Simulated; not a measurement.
# GdSi2Rh2: parallel and opposed starts, part 2 of 2

Aim: find out whether GdSi2Rh2 carries moments, and which collinear order costs least.

Plane-wave spin-polarised DFT; first run at PBE with U = 6 eV on Gd f; each input names its own settings.

So far, largest site moment (μB): step 2 (order 1, typed as ferro +) 7.09; step 3 (start 2: antiferro q=(0,1/2,0) +−) 7.08.

In doubt: couplings from runs with rigid moments are approximate, which bears on exchange couplings and what follows from them.

## Step 4: Order 3, typed as antiferro q=(1/2,1/2,1/2) +−

Level of this step: PBE with U = 6 eV on Gd f; plane-wave spin-polarised DFT, collinear, PAW, self-consistent single point; PAW set soft_1.

The density is converged from the given moments; the state reached depends on that start.

This order needs a doubled cell of 10 atoms.

This run holds the same structure in another cell (a 5.769 → 11.538 Å, b 11.538 → 10.013 Å, c 5.769 → 4.054 Å, α 138.9 → 90.0°, β 138.9 → 69.4°, γ 59.6 → 29.8°).

input.yaml

```yaml
crystal:
  lattice:
    - [-4.05424238, 4.05424238, 10.01273696]
    - [0.0, 0.0, 10.01273696]
    - [0.0, 4.05424238, 0.0]
  atoms:
    - { symbol: Gd, position: [0.0, 0.0, 0.0], spin: 7.0 }
    - { symbol: Gd, position: [0.5, 0.0, 0.0], spin: -7.0 }
    - { symbol: Si, position: [0.0, 0.62313372, 0.0] }
    - { symbol: Si, position: [0.5, 0.62313372, 0.0] }
    - { symbol: Si, position: [0.0, 0.37686628, 0.0] }
    - { symbol: Si, position: [0.5, 0.37686628, 0.0] }
    - { symbol: Rh, position: [0.0, 0.25, 0.5] }
    - { symbol: Rh, position: [0.5, 0.25, 0.5] }
    - { symbol: Rh, position: [0.5, 0.75, 0.5] }
    - { symbol: Rh, position: [0.0, 0.75, 0.5] }
magnetization:
  spin_polarized: true
kpoints:
  mp_grid: { grid: [5, 10, 10] }
hamiltonian:
  xc: pbe
  hubbard: { sites: [{ species: Gd, l: f, u_eff: 6.0 }] }
  pseudopotentials: { kind: paw, paw: { folder: soft_1 } }
scf:
  occupations: { method: fermi_dirac, width: 0.05 }
  lower_state_search: "off"
checkpoint:
  write: ground.run
  compress: false
  write_wavefunctions: false
  write_every: 100000
```

Launch:

```sh
$ dft run input.yaml --threads 4 --pin off --max-ram 8192MiB --backend cpu --events-out ev --progress --plain --runs-dir out
```

Numbers of over 12 decimals in the logs are rounded to 6 here.

Output:

```text
[...]
Crystal: 10 atoms, lattice volume = 164.578 Å³
Basis set: ecut = 420 eV, 3249 PW (Γ), FFT grids on a1−a2−a3, a2, a3
Bands: 81, of which v1, the nominal top of the filled ones, is band 60 counted from 1 (59 counted from 0)
Symmetry: 16 space group operations
[...]
k-points: 63 of 500
[...]
Starting moments: Σ|m| = 14 μB on 2 of 10 sites
[...]
Free energy (F): -46831.123279 eV
[...]
Internal energy: -46831.091859 eV  (E = F + TS)
E sigma→0 (E₀):  -46831.107569 eV
Entropy (-TS):   -0.031419 eV (-3.142 meV/atom)
Fermi energy:    16.078278 eV
[...]
Occupation matrices written to <dir>
[key lines of the parts left out:]
SCF converged after 14 iterations
Magnetization: 0.0000 μB (60.0000 up, 60.0000 down)
```

Elapsed: 39 s, on 4 threads of Arm Neoverse N1, shared host; peak memory 1.6 GiB; 2.6 min of CPU time.

Site moment by atom:

| atom | site moment (μB) |
| --- | --- |
| Gd1 | 7.12 |
| Gd2 | -7.12 |
| Si3 | 0.00 |
| Si4 | 0.00 |
| Si5 | 0.00 |
| Si6 | 0.00 |
| Rh7 | 0.00 |
| Rh8 | 0.00 |
| Rh9 | 0.00 |
| Rh10 | 0.00 |

The run ends antiferromagnetic, with moments up to 7.12 μB, 2.46 meV an atom below the first run in free energy.

## Step 5: Run 4 (antiferro q=(0,0,1/2) +−)

The cell is doubled to 10 atoms to hold this order.

This run holds the same structure in another cell (a 11.538 → 5.769 Å, b 10.013 → 5.769 Å, c 4.054 → 11.538 Å, α 90.0 → 138.9°, β 69.4 → 138.9°, γ 29.8 → 59.6°).

input.yaml, the sections that differ from step 4:

```yaml
crystal:
  lattice:
    - [-2.02712119, 2.02712119, 5.00636848]
    - [2.02712119, -2.02712119, 5.00636848]
    - [4.05424238, 4.05424238, -10.01273696]
  atoms:
    - { symbol: Gd, position: [0.0, 0.0, 0.0], spin: 7.0 }
    - { symbol: Gd, position: [0.0, 0.0, 0.5], spin: -7.0 }
    - { symbol: Si, position: [0.62313372, 0.62313372, 0.0] }
    - { symbol: Si, position: [0.62313372, 0.62313372, 0.5] }
    - { symbol: Si, position: [0.37686628, 0.37686628, 0.0] }
    - { symbol: Si, position: [0.37686628, 0.37686628, 0.5] }
    - { symbol: Rh, position: [0.75, 0.25, 0.25] }
    - { symbol: Rh, position: [0.75, 0.25, 0.75] }
    - { symbol: Rh, position: [0.25, 0.75, 0.25] }
    - { symbol: Rh, position: [0.25, 0.75, 0.75] }
kpoints:
  mp_grid: { grid: [10, 10, 5] }
# magnetization, hamiltonian, scf, checkpoint: as in step 4
```

Output:

```text
[...]
Crystal: 10 atoms, lattice volume = 164.578 Å³
Basis set: ecut = 420 eV, 3243 PW (Γ), FFT grids on a1+a2+a3, a2, −a1+a2
Bands: 81, of which v1, the nominal top of the filled ones, is band 60 counted from 1 (59 counted from 0)
Symmetry: 8 space group operations
[...]
k-points: 93 of 500
[...]
Starting moments: Σ|m| = 14 μB on 2 of 10 sites
[...]
Free energy (F): -46831.113587 eV
[...]
Internal energy: -46831.081747 eV  (E = F + TS)
E sigma→0 (E₀):  -46831.097667 eV
Entropy (-TS):   -0.031840 eV (-3.184 meV/atom)
Fermi energy:    16.092395 eV
[...]
Occupation matrices written to <dir>
[key lines of the parts left out:]
SCF converged after 14 iterations
Magnetization: 0.0000 μB (60.0000 up, 60.0000 down)
```

The job ended after 55 s (4 threads; peak memory 2 GiB; 3.6 min of CPU time).

The run ends antiferromagnetic, with moments up to 7.11 μB, 1.49 meV an atom below the first run in free energy.

## Step 6: The states side by side

Lowest of the starts tried; no proof of the ground state. Ranking, by row:

| typed order | final state | order kept | energy over the lowest (meV an atom) | energy (meV a magnetic atom) | largest moment (μB) | net moment (μB a cell) | atoms |
| --- | --- | --- | --- | --- | --- | --- | --- |
| antiferro q=(1/2,1/2,1/2) +- | antiferromagnetic | yes | 0 | 0 | 7.123 | 0 | 10 |
| antiferro q=(0,0,1/2) +- | antiferromagnetic | yes | 0.969 | 4.846 | 7.113 | 0 | 10 |
| ferro + | ferromagnetic | yes | 2.462 | 12.31 | 7.095 | 7.245 | 5 |
| antiferro q=(0,1/2,0) +- | antiferromagnetic | yes | 2.918 | 14.59 | 7.084 | 0 | 10 |

## Step 7: Against a Heisenberg model

Couplings from a run on the lowest state (rigid moments), the nearest shells, then any above a tenth of the largest J:

| pair | distance (Å) | mean J (meV) | range within the shell (meV) |
| --- | --- | --- | --- |
| Gd–Gd | 4.05 | -0.151 | 0 |
| Gd–Gd | 5.73 | 0.651 | 0 |
| Gd–Gd | 5.77 | -0.464 | 0 |
| Gd–Gd | 8.11 | 0.198 | 0 |
| Gd–Gd | 8.13 | -0.0397 | 0 |
| Gd–Gd | 9.07 | 0.00709 | 0 |
| Gd–Gd | 9.95 | 0.00877 | 0 |
| Gd–Gd | 10.01 | 0.0445 | 0 |

With E = −Σ J e·e over ordered pairs, summed pair by pair out to 11.48 Å, the orders cost (meV a magnetic atom):

| typed order | self-consistent | from the couplings |
| --- | --- | --- |
| antiferro q=(1/2,1/2,1/2) +- | 0.0 | 0.0 |
| antiferro q=(0,0,1/2) +- | 4.8 | 3.0 |
| ferro + | 12.3 | 8.2 |
| antiferro q=(0,1/2,0) +- | 14.6 | 9.0 |

## Step 8: Summary of results

```json
{
  "lowest state found": "antiferromagnetic (typed antiferro q=(1/2,1/2,1/2) +−)",
  "largest site moment in that state": "7.12 μB",
  "net moment a cell in that state": "0 μB",
  "next state": "antiferromagnetic, 4.85 meV a magnetic atom higher"
}
```

What this shows: Of the runs that finished, the antiferromagnetic state from the start «antiferro q=(1/2,1/2,1/2) +−» lies lowest, with moments up to 7.12 μB, 4.8 meV a magnetic atom below the next, another antiferromagnetic state. The moments on Gd change by no more than 1 % between the orders, so they keep their size. The couplings rank the orders as the self-consistent runs do; the largest miss is 5.63 meV, on an order at 14.6 meV.

**Limits.** Only free energies at a smearing of 0.05 eV are compared; with states at the Fermi level the differences shift at zero width. Only 4 distinct end states were reached, which is no proof of the ground state: further patterns and wavevectors are not in the ranking. The cell is a computed entry of a database, at its computed volume; whether it is the phase that this substance takes at low temperature was not checked, so the results belong to this structure alone. The program's own search for lower states was off in the run that this rests on. The 4f shell is half filled, so it carries no orbital moment to first order.

[Logs and program files are shortened in this print: banners, set-up blocks, solver, clock and traceback lines can be left out without a mark of their own.]

[Logs are printed without paths, hosts, clocks, repeated set-up lines and the standing remarks that a program may print on its own settings, such as how far it seeks lower states.]

[Hosts, paths, dates, database ids (printed as entryN), source tags and the programs' standing remarks are cut or masked in the printed files.]

[Where a cell is said to come from a database of computed structures, the database is the Materials Project.]
